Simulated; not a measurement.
# InS (Pnnm): band gap by G0W0 on LDA

How far does one-shot GW move the LDA gap of InS (Pnnm)?

Method: LDA, then G0W0 on it, plane waves, PAW.

The database entry behind the starting cell differs from later determinations by our own check (old, unrefined inner coordinates), so it need not match the best structure at ambient conditions.

## (1) The structure

The structure is orthorhombic, space group Pnnm (No. 58). The conventional cell has a = 4.443 Å, b = 10.642 Å, c = 3.940 Å, α = 90.00°, β = 90.00°, γ = 90.00°. Nearest to In lie 3 S at 2.56 to 2.58 Å and 1 In at 2.80 Å. Nearest to S lie 3 In at 2.56 to 2.58 Å. Farther neighbours and most contacts between anions are not listed.

The cell and positions come from the Crystallography Open Database and are kept as given unless a step says otherwise. The default PAW set here is soft_2. Its files were made with PBE.

## (2) Bands along the symmetry lines

Levels along a band path and on the mesh show where this functional puts the band edges.

This step: DFT, LDA, plane waves, PAW.

File input.yaml:

```yaml
crystal:
  lattice:
    - [4.443, 0.0, 0.0]
    - [0.0, 10.642, 0.0]
    - [0.0, 0.0, 3.94]
  atoms:
    - { symbol: In, position: [0.125, 0.121, 0.0] }
    - { symbol: In, position: [0.875, 0.879, 0.0] }
    - { symbol: In, position: [0.625, 0.379, 0.5] }
    - { symbol: In, position: [0.375, 0.621, 0.5] }
    - { symbol: S, position: [0.995, 0.355, 0.0] }
    - { symbol: S, position: [0.005, 0.645, 0.0] }
    - { symbol: S, position: [0.495, 0.145, 0.5] }
    - { symbol: S, position: [0.505, 0.855, 0.5] }
kpoints:
  mp_grid: { grid: [6, 2, 6] }
  band_path:
    path:
      - [[0.0, 0.0, 0.0], [0.5, 0.0, 0.0], [0.5, 0.5, 0.0], [0.0, 0.5, 0.0], [0.0, 0.0, 0.0], [0.0, 0.0, 0.5], [0.5, 0.0, 0.5], [0.5, 0.5, 0.5], [0.0, 0.5, 0.5], [0.0, 0.0, 0.5]]
      - [[0.5, 0.0, 0.0], [0.5, 0.0, 0.5]]
      - [[0.0, 0.5, 0.0], [0.0, 0.5, 0.5]]
      - [[0.5, 0.5, 0.0], [0.5, 0.5, 0.5]]
    npoints: 10
hamiltonian:
  xc: lda
scf:
  occupations: { method: fermi_dirac, width: 0.02 }
  n_extra_bands: 6
output:
  eigenvalues: true
  write_density: true
  write_potential: true
  elf: true
  volumetric_format: npy
```

Started as:

```bash
dft run input.yaml --threads 3 --pin off --max-ram 92160MiB --backend cuda --events-out ev --progress --plain --runs-dir out --devices 1 --max-vram 13GiB  # rebuilt from the run's record
```

Numbers of over 12 decimals in the logs are rounded to 6 here.

Output:

```text
scf.n_extra_bands = 6 over 38 filled bands (N_el = 76.0): the run solves 44 bands
GPUs: using 1 of 1 available (devices: 1).
Engine: dft, x86_64-unknown-linux-gnu
Pseudopotentials: kind: paw
Pseudopotential: In, paw, valence charge 13, recommended cutoff 420 eV (normal), In.paw
Pseudopotential: S, paw, valence charge 6, recommended cutoff 420 eV (normal), S.paw
Functional definition: SPW92
  exchange = slater_x
  correlation = pw_c
device memory: the entry about to start is reckoned to put 3.1 GiB on a device that reports 50.6 GiB free (of which the cap on the GPU budget leaves the run 13.0 GiB)
GPU FFT provider: cuFFT
GPU libraries: cuBLAS 13.8.2, cuFFT 12.4.0, cuSOLVER 12.3.4
Crystal: 8 atoms, lattice volume = 186.293 Å³
Basis set: ecut = 420 eV, 3645 PW (Γ)
Bands: 44, of which v1, the nominal top of the filled ones, is band 38 counted from 1 (37 counted from 0)
Symmetry: 8 space group operations
Space group: Pnnm (ITA 58), of the structure as read, at distance tolerance 5.7e-5 Å
k-points: 32 of 72
Non-local potential: In, projectors of the file, l = 0: 2, l = 1: 2, l = 2: 2, l = 3: 2
Non-local potential: S, projectors of the file, l = 0: 2, l = 1: 2, l = 2: 2
PAW form: soft (Blöchl's): semilocal exchange-correlation on the pseudo side does not see the compensation charge
PAW frozen core: In, regenerated for the run's functional, and the local potential with it (the file was generated under x = pbe(κ = 0.804, μ = 0.219515), c = pbe(β = 0.066725))
PAW frozen core: S, regenerated for the run's functional, and the local potential with it (the file was generated under x = pbe(κ = 0.804, μ = 0.219515), c = pbe(β = 0.066725))
PAW one-centre angular grid: In, 590 points (default); XC on 64 Gauss nodes
PAW one-centre angular grid: S, 110 points (default); XC on 64 Gauss nodes
Initial density: superposition of atomic densities (neutral atoms: chi_scale 0, normalization atom), corrected by the library's trained network
Initial wavefunctions: pseudopotential atomic-orbital guess
GPU buffer pool allocated for 58320 grid points (all kernels)
GPU transforms: local potential and band sums: pruned to the plane-wave sphere, on 30×72×27
Functional: x = slater, c = lda
SCF iter   1: F=—  HF=-25311.030099 eV  |F-HF|=—  |Δ(HF+E_count)|=         —  Δρ=9.41e-3  dr2=2.15e-1  ethr=1.77e-3  ⟨swp⟩=7.8  Hψ=5657  notcnv=0
preconditioner: auto → Resta (q_TF=auto, 2.350 Å⁻¹)  ε∞=4.4  [insulator: Δε(μ)=0.866 eV  Ē_g=12.774 eV  σ=0.020 eV  W_gap=1.00  n_scr=42 (ndim 8)  ℏωp=23.7 eV  f_vac=0.000  D(μ)=0.00/eV (n_scr^D=0)  ε∞_Penn≈4.4]
SCF iter   2: F=—  HF=-25310.979656 eV  |F-HF|=—  |Δ(HF+E_count)|=   5.04e-2  Δρ=4.38e-3  dr2=5.11e-2  ethr=2.83e-4  ⟨swp⟩=2.0  Hψ=1857  notcnv=0
SCF iter   3: F=—  HF=-25310.964554 eV  |F-HF|=—  |Δ(HF+E_count)|=   1.51e-2  Δρ=6.51e-4  dr2=8.15e-4  ethr=6.72e-5  ⟨swp⟩=2.9  Hψ=2049  notcnv=0
SCF iter   4: F=—  HF=-25310.964533 eV  |F-HF|=—  |Δ(HF+E_count)|=   2.09e-5  Δρ=1.19e-4  dr2=2.86e-5  ethr=1.07e-6  ⟨swp⟩=2.0  Hψ=1975  notcnv=0
SCF iter   5: F=—  HF=-25310.964451 eV  |F-HF|=—  |Δ(HF+E_count)|=   8.17e-5  Δρ=2.56e-5  dr2=1.44e-6  ethr=3.76e-8  ⟨swp⟩=2.9  Hψ=2669  notcnv=0
SCF iter   6: F=-25310.964452 eV  HF=-25310.964452 eV  |F-HF|=6.04e-9  |Δ(HF+E_count)|=   3.16e-7  Δρ=4.79e-6  dr2=5.80e-8  ethr=1.32e-10  ⟨swp⟩=5.4  Hψ=4180  notcnv=0
SCF 1 converged in 6 iterations: F = -25310.964452 eV  dr2 = 5.80e-8
  greatest PAW one-centre occupation: 0.984 electrons in one spin orbital (limit 2), on the In atom at site 3 (counted from 0), in its partial waves of l = 2
device memory: the entry about to start is reckoned to put 2.8 GiB on a device that reports 50.6 GiB free (of which the cap on the GPU budget leaves the run 13.0 GiB)
NSCF: frozen V_eff on 124 k-points
SCF converged after 6 iterations
Free energy (F): -25310.964452 eV
Harris-Foulkes:  -25310.964452 eV  (|F-HF|=6.04e-9)
Internal energy: -25310.964452 eV  (E = F + TS)
E sigma→0 (E₀):  -25310.964452 eV
Fermi energy:    7.894236 eV
--- Per-component energies (eV) ---
  E_band       = -178.008047
  E_kinetic    = 1399.719585
  E_local      = -5327.668432  (includes V_loc(G=0)·N_el)
  E_nonlocal   = 1600.678315
  E_hartree    = 2069.803316
  E_xc         = -1236.989896
  E_vxc        = -752.682491  (∫ρ·V_xc dr)
  E_paw        = -18338.521214  (= ΣΔE_a)
  E_vpaw       = -1237.668893  (= ΣTr[D̂ρ^β])
  E_aug_tail   = 0.000107  (compensation charges beyond the density's cutoff)
  E_ewald      = -5479.737168
  E_core_change = 1.750936  (= ΣΔE_core)
  E_smearing   = -0.000000  (= −TS)
  E_closure    = -0.000000  (closes the sum)
  Σ components = -25310.964452   (vs F -25310.964452, Δ=0.00e0)
--- Band table (eV; the first three rows and the last of 32) ---
  k-point 0: bands = [... 34 lower, 5.6676, 6.1623, 6.2814, 6.5090, 8.6200, 9.7731, 10.5295, 10.8022, ... 2 higher]
  k-point 1: bands = [... 34 lower, 5.9191, 6.2128, 6.2696, 6.4165, 9.1619, 9.8203, 10.6969, 10.9972, ... 2 higher]
  k-point 2: bands = [... 34 lower, 6.1263, 6.1964, 6.2851, 6.7375, 9.3516, 9.9335, 10.1076, 10.7083, ... 2 higher]
  k-point 31: bands = [... 34 lower, 4.7062, 4.7062, 6.4606, 6.4606, 8.3560, 8.3560, 11.4077, 11.4077, ... 2 higher]
```

Elapsed: 11 s, on 1 × NVIDIA H100 80GB HBM3 (shared by 6 runs) with 3 threads of AMD EPYC 7R13 (Zen 3), shared host; peak memory 1 GiB; 10 s of CPU time.

Numbers from this step:

- filled bands: 38
- gap: 0.5130 eV
- valence top at: k = (0.400, 0.000, 0.000)
- conduction bottom at: k = (0.000, 0.300, 0.000)
- least direct gap: 1.280 eV

Over mesh and path the gap is 0.513 eV, from k = (0.400, 0.000, 0.000) to k = (0.000, 0.300, 0.000). The least direct gap found is 1.280 eV, at k = (0.000, 0.300, 0.000). On the 6×2×6 mesh alone the same run gives 0.922 eV, so that mesh misses an edge of LDA: 0.922 − 0.513 = +0.409 eV.

Electronic bands along the path, in eV, zero at the top of the highest nominally filled band:

```tsv
point	band 35	band 36	band 37	band 38	band 39	band 40	band 41	band 42
Γ	-1.88	-1.38	-1.27	-1.04	1.07	2.23	2.98	3.25
halfway	-1.32	-1.28	-1.18	-0.53	1.75	2.19	2.71	3.01
X	-0.86	-0.86	-0.37	-0.37	1.68	1.68	2.91	2.91
halfway	-1.18	-1.18	-0.27	-0.27	1.65	1.65	2.87	2.87
S	-1.61	-1.61	-0.22	-0.22	1.60	1.60	2.94	2.94
halfway	-1.47	-1.47	-0.62	-0.62	1.36	1.36	2.75	2.75
Y	-1.51	-1.51	-1.19	-1.19	0.86	0.86	3.36	3.36
halfway	-1.74	-1.46	-1.33	-0.78	0.58	1.75	3.17	3.64
Γ	-1.88	-1.38	-1.27	-1.04	1.07	2.23	2.98	3.25
halfway	-1.55	-1.32	-1.25	-1.06	2.09	2.32	2.52	3.28
Z	-1.19	-1.19	-0.98	-0.98	1.78	1.78	2.64	2.64
halfway	-1.97	-1.97	-1.35	-1.35	2.23	2.23	2.73	2.73
U	-2.70	-2.70	-2.07	-2.07	1.93	1.93	3.68	3.68
halfway	-2.53	-2.53	-1.62	-1.62	1.39	1.39	3.76	3.76
R	-2.84	-2.84	-1.09	-1.09	0.81	0.81	3.86	3.86
halfway	-1.84	-1.84	-1.18	-1.18	1.36	1.36	3.07	3.07
T	-1.40	-1.40	-0.94	-0.94	1.73	1.73	2.59	2.59
halfway	-1.29	-1.29	-0.96	-0.96	1.79	1.79	2.56	2.56
Z	-1.19	-1.19	-0.98	-0.98	1.78	1.78	2.64	2.64
jump to X	-0.86	-0.86	-0.37	-0.37	1.68	1.68	2.91	2.91
halfway	-1.51	-1.51	-0.98	-0.98	2.21	2.21	3.28	3.28
U	-2.70	-2.70	-2.07	-2.07	1.93	1.93	3.68	3.68
jump to Y	-1.51	-1.51	-1.19	-1.19	0.86	0.86	3.36	3.36
halfway	-1.69	-1.69	-0.81	-0.81	1.42	1.42	3.09	3.09
T	-1.40	-1.40	-0.94	-0.94	1.73	1.73	2.59	2.59
jump to S	-1.61	-1.61	-0.22	-0.22	1.60	1.60	2.94	2.94
```

Electrostatic potential energy in the ab plane at fractional z = 0.000, with atoms of In and S within 0.2 Å of it. With pseudopotentials it is smooth inside the atoms' cores, unlike the true potential.

Values in eV, 24 rows by 14 columns, each cell a mean:
```
  2   6   8  10  11  11  11  11  10   7   2  -5  -8  -5
-17  -1   7  10  11  12  11  10   7   0 -16 -29 -32 -30
-29  -9   5  10  11  12  11  10   6  -7 -27 -35 -35 -35
-24  -5   6  10  11  12  11  10   7  -4 -22 -34 -35 -34
 -4   5   9  11  12  12  12  11   9   5  -3 -14 -18 -15
  5   8  10  11  12  12  12  11  11   9   8   5   4   4
-12  -6   4   9  11  12  12  12  11  11  10   7   1  -8
-28 -29 -14   5  10  11  11  11  12  11  10   2 -19 -30
-21 -29 -21   3   9  11  11  11  11  11   9  -1 -25 -27
-27 -23  -7   7  10  11  11  11  12  12  11   5 -10 -24
  0   3   8  10  11  11  11  12  12  12  12  11   7   3
 10  11  11  12  12  12  12  12  12  12  12  12  11  11
  8  10  11  12  12  12  12  12  12  12  12  11  10   9
-12  -5   5  10  12  12  12  11  11  11  10   7  -1 -10
-27 -27 -10   7  11  12  11  11  11  10   8  -1 -23 -29
-22 -29 -17   5  10  11  11  11  11  10   8  -5 -28 -26
-27 -20  -3   8  11  11  11  11  11  11  10   4 -12 -25
  0   3   6   9  10  11  11  12  12  12  11  10   6   2
  1  -3  -3   1   6   9  11  11  12  12  12  11   9   6
-20 -28 -29 -21  -7   5   9  11  12  12  11  10   6  -4
-33 -35 -35 -33 -20   0   8  11  12  12  11   8   1 -16
-32 -35 -35 -32 -18   1   8  11  12  12  11   9   3 -14
-14 -22 -23 -15  -3   6   9  11  11  11  11  10   7   0
  4   2   2   5   7   9  11  11  11  10   9   8   7   6
```
Columns run along a (4.4 Å; values clipped at the 3rd and 97th percentile), rows up along b (10.6 Å). Atoms in or near the plane, at fractional coordinates: In at (0.12, 0.12), In at (0.88, 0.88), S at (0.00, 0.36), S at (0.00, 0.65).

ELF in the ab plane at fractional z = 0.000, with atoms of In and S within 0.2 Å of it. It is the smooth field of the valence electrons, not physical close to the nuclei.

Values, 24 rows by 14 columns, each cell a mean:
```
0.37 0.48 0.52 0.37 0.17 0.05 0.03 0.04 0.10 0.20 0.26 0.28 0.28 0.30
0.25 0.29 0.35 0.26 0.10 0.04 0.04 0.08 0.15 0.22 0.26 0.16 0.10 0.14
0.18 0.27 0.24 0.16 0.06 0.04 0.06 0.10 0.15 0.23 0.19 0.02 0.00 0.01
0.22 0.25 0.20 0.11 0.05 0.03 0.05 0.10 0.15 0.21 0.22 0.07 0.03 0.06
0.23 0.24 0.22 0.11 0.04 0.03 0.04 0.06 0.11 0.16 0.21 0.23 0.21 0.22
0.58 0.59 0.50 0.28 0.11 0.04 0.02 0.03 0.06 0.11 0.18 0.27 0.38 0.48
0.84 0.81 0.74 0.56 0.31 0.11 0.04 0.02 0.04 0.13 0.35 0.63 0.78 0.84
0.34 0.56 0.78 0.73 0.52 0.23 0.07 0.04 0.06 0.27 0.62 0.83 0.81 0.55
0.06 0.36 0.78 0.78 0.58 0.27 0.09 0.05 0.08 0.36 0.74 0.89 0.81 0.34
0.63 0.72 0.79 0.68 0.45 0.19 0.07 0.04 0.06 0.27 0.66 0.87 0.90 0.80
0.74 0.67 0.56 0.37 0.19 0.08 0.04 0.03 0.04 0.11 0.32 0.60 0.73 0.77
0.23 0.19 0.14 0.08 0.05 0.03 0.02 0.02 0.02 0.03 0.06 0.12 0.18 0.23
0.48 0.46 0.37 0.21 0.09 0.03 0.02 0.03 0.03 0.06 0.11 0.22 0.33 0.43
0.83 0.87 0.85 0.69 0.37 0.10 0.04 0.04 0.08 0.19 0.39 0.63 0.74 0.78
0.39 0.74 0.90 0.85 0.59 0.18 0.05 0.05 0.13 0.34 0.62 0.80 0.73 0.43
0.07 0.52 0.86 0.83 0.59 0.19 0.05 0.05 0.14 0.39 0.67 0.81 0.65 0.18
0.70 0.81 0.83 0.68 0.39 0.11 0.03 0.03 0.09 0.27 0.54 0.74 0.78 0.71
0.79 0.72 0.58 0.37 0.18 0.07 0.03 0.02 0.03 0.11 0.28 0.55 0.71 0.78
0.33 0.28 0.24 0.20 0.16 0.11 0.06 0.04 0.02 0.04 0.09 0.25 0.38 0.39
0.22 0.15 0.15 0.22 0.23 0.16 0.11 0.06 0.03 0.03 0.06 0.15 0.20 0.23
0.09 0.01 0.00 0.08 0.23 0.19 0.13 0.08 0.05 0.04 0.07 0.18 0.23 0.27
0.12 0.03 0.02 0.12 0.25 0.20 0.13 0.08 0.04 0.04 0.11 0.26 0.27 0.27
0.26 0.21 0.21 0.27 0.25 0.18 0.10 0.05 0.03 0.06 0.19 0.40 0.41 0.32
0.45 0.39 0.34 0.30 0.24 0.13 0.05 0.03 0.04 0.12 0.27 0.42 0.50 0.51
```
Columns run along a (4.4 Å), rows up along b (10.6 Å). Atoms in or near the plane, at fractional coordinates: In at (0.12, 0.12), In at (0.88, 0.88), S at (0.00, 0.36), S at (0.00, 0.65).

(Part 1 of 2 ends here.)

[Paths, hosts, dates, memory and timing lines, banners, echoed tables and standing remarks are left out of the program output.]

[Logs are printed without paths, hosts, clocks, repeated set-up lines and the standing remarks that a program may print on its own settings, such as how far it seeks lower states.]

[Runs of the session that timed out or met a known fault of the program may be left out.]

[Cells called generated may have been cut or substituted from an entry of the Crystallography Open Database or the Materials Project.]

[Hosts, paths, dates, database ids (printed as entryN), source tags and the programs' standing remarks are cut or masked in the printed files.]

[Where an RPA ε∞ is given, it is that of the G0W0 mesh and is not shown converged in it. Names of k-points follow the symmetry that the program found, which can be lower than the space group named. Band edges on a path are those of the sampled points; other points can move an edge, and change direct to indirect where valleys lie close.]

[Hybrid gaps are those of their k-mesh and are not shown converged in it.]
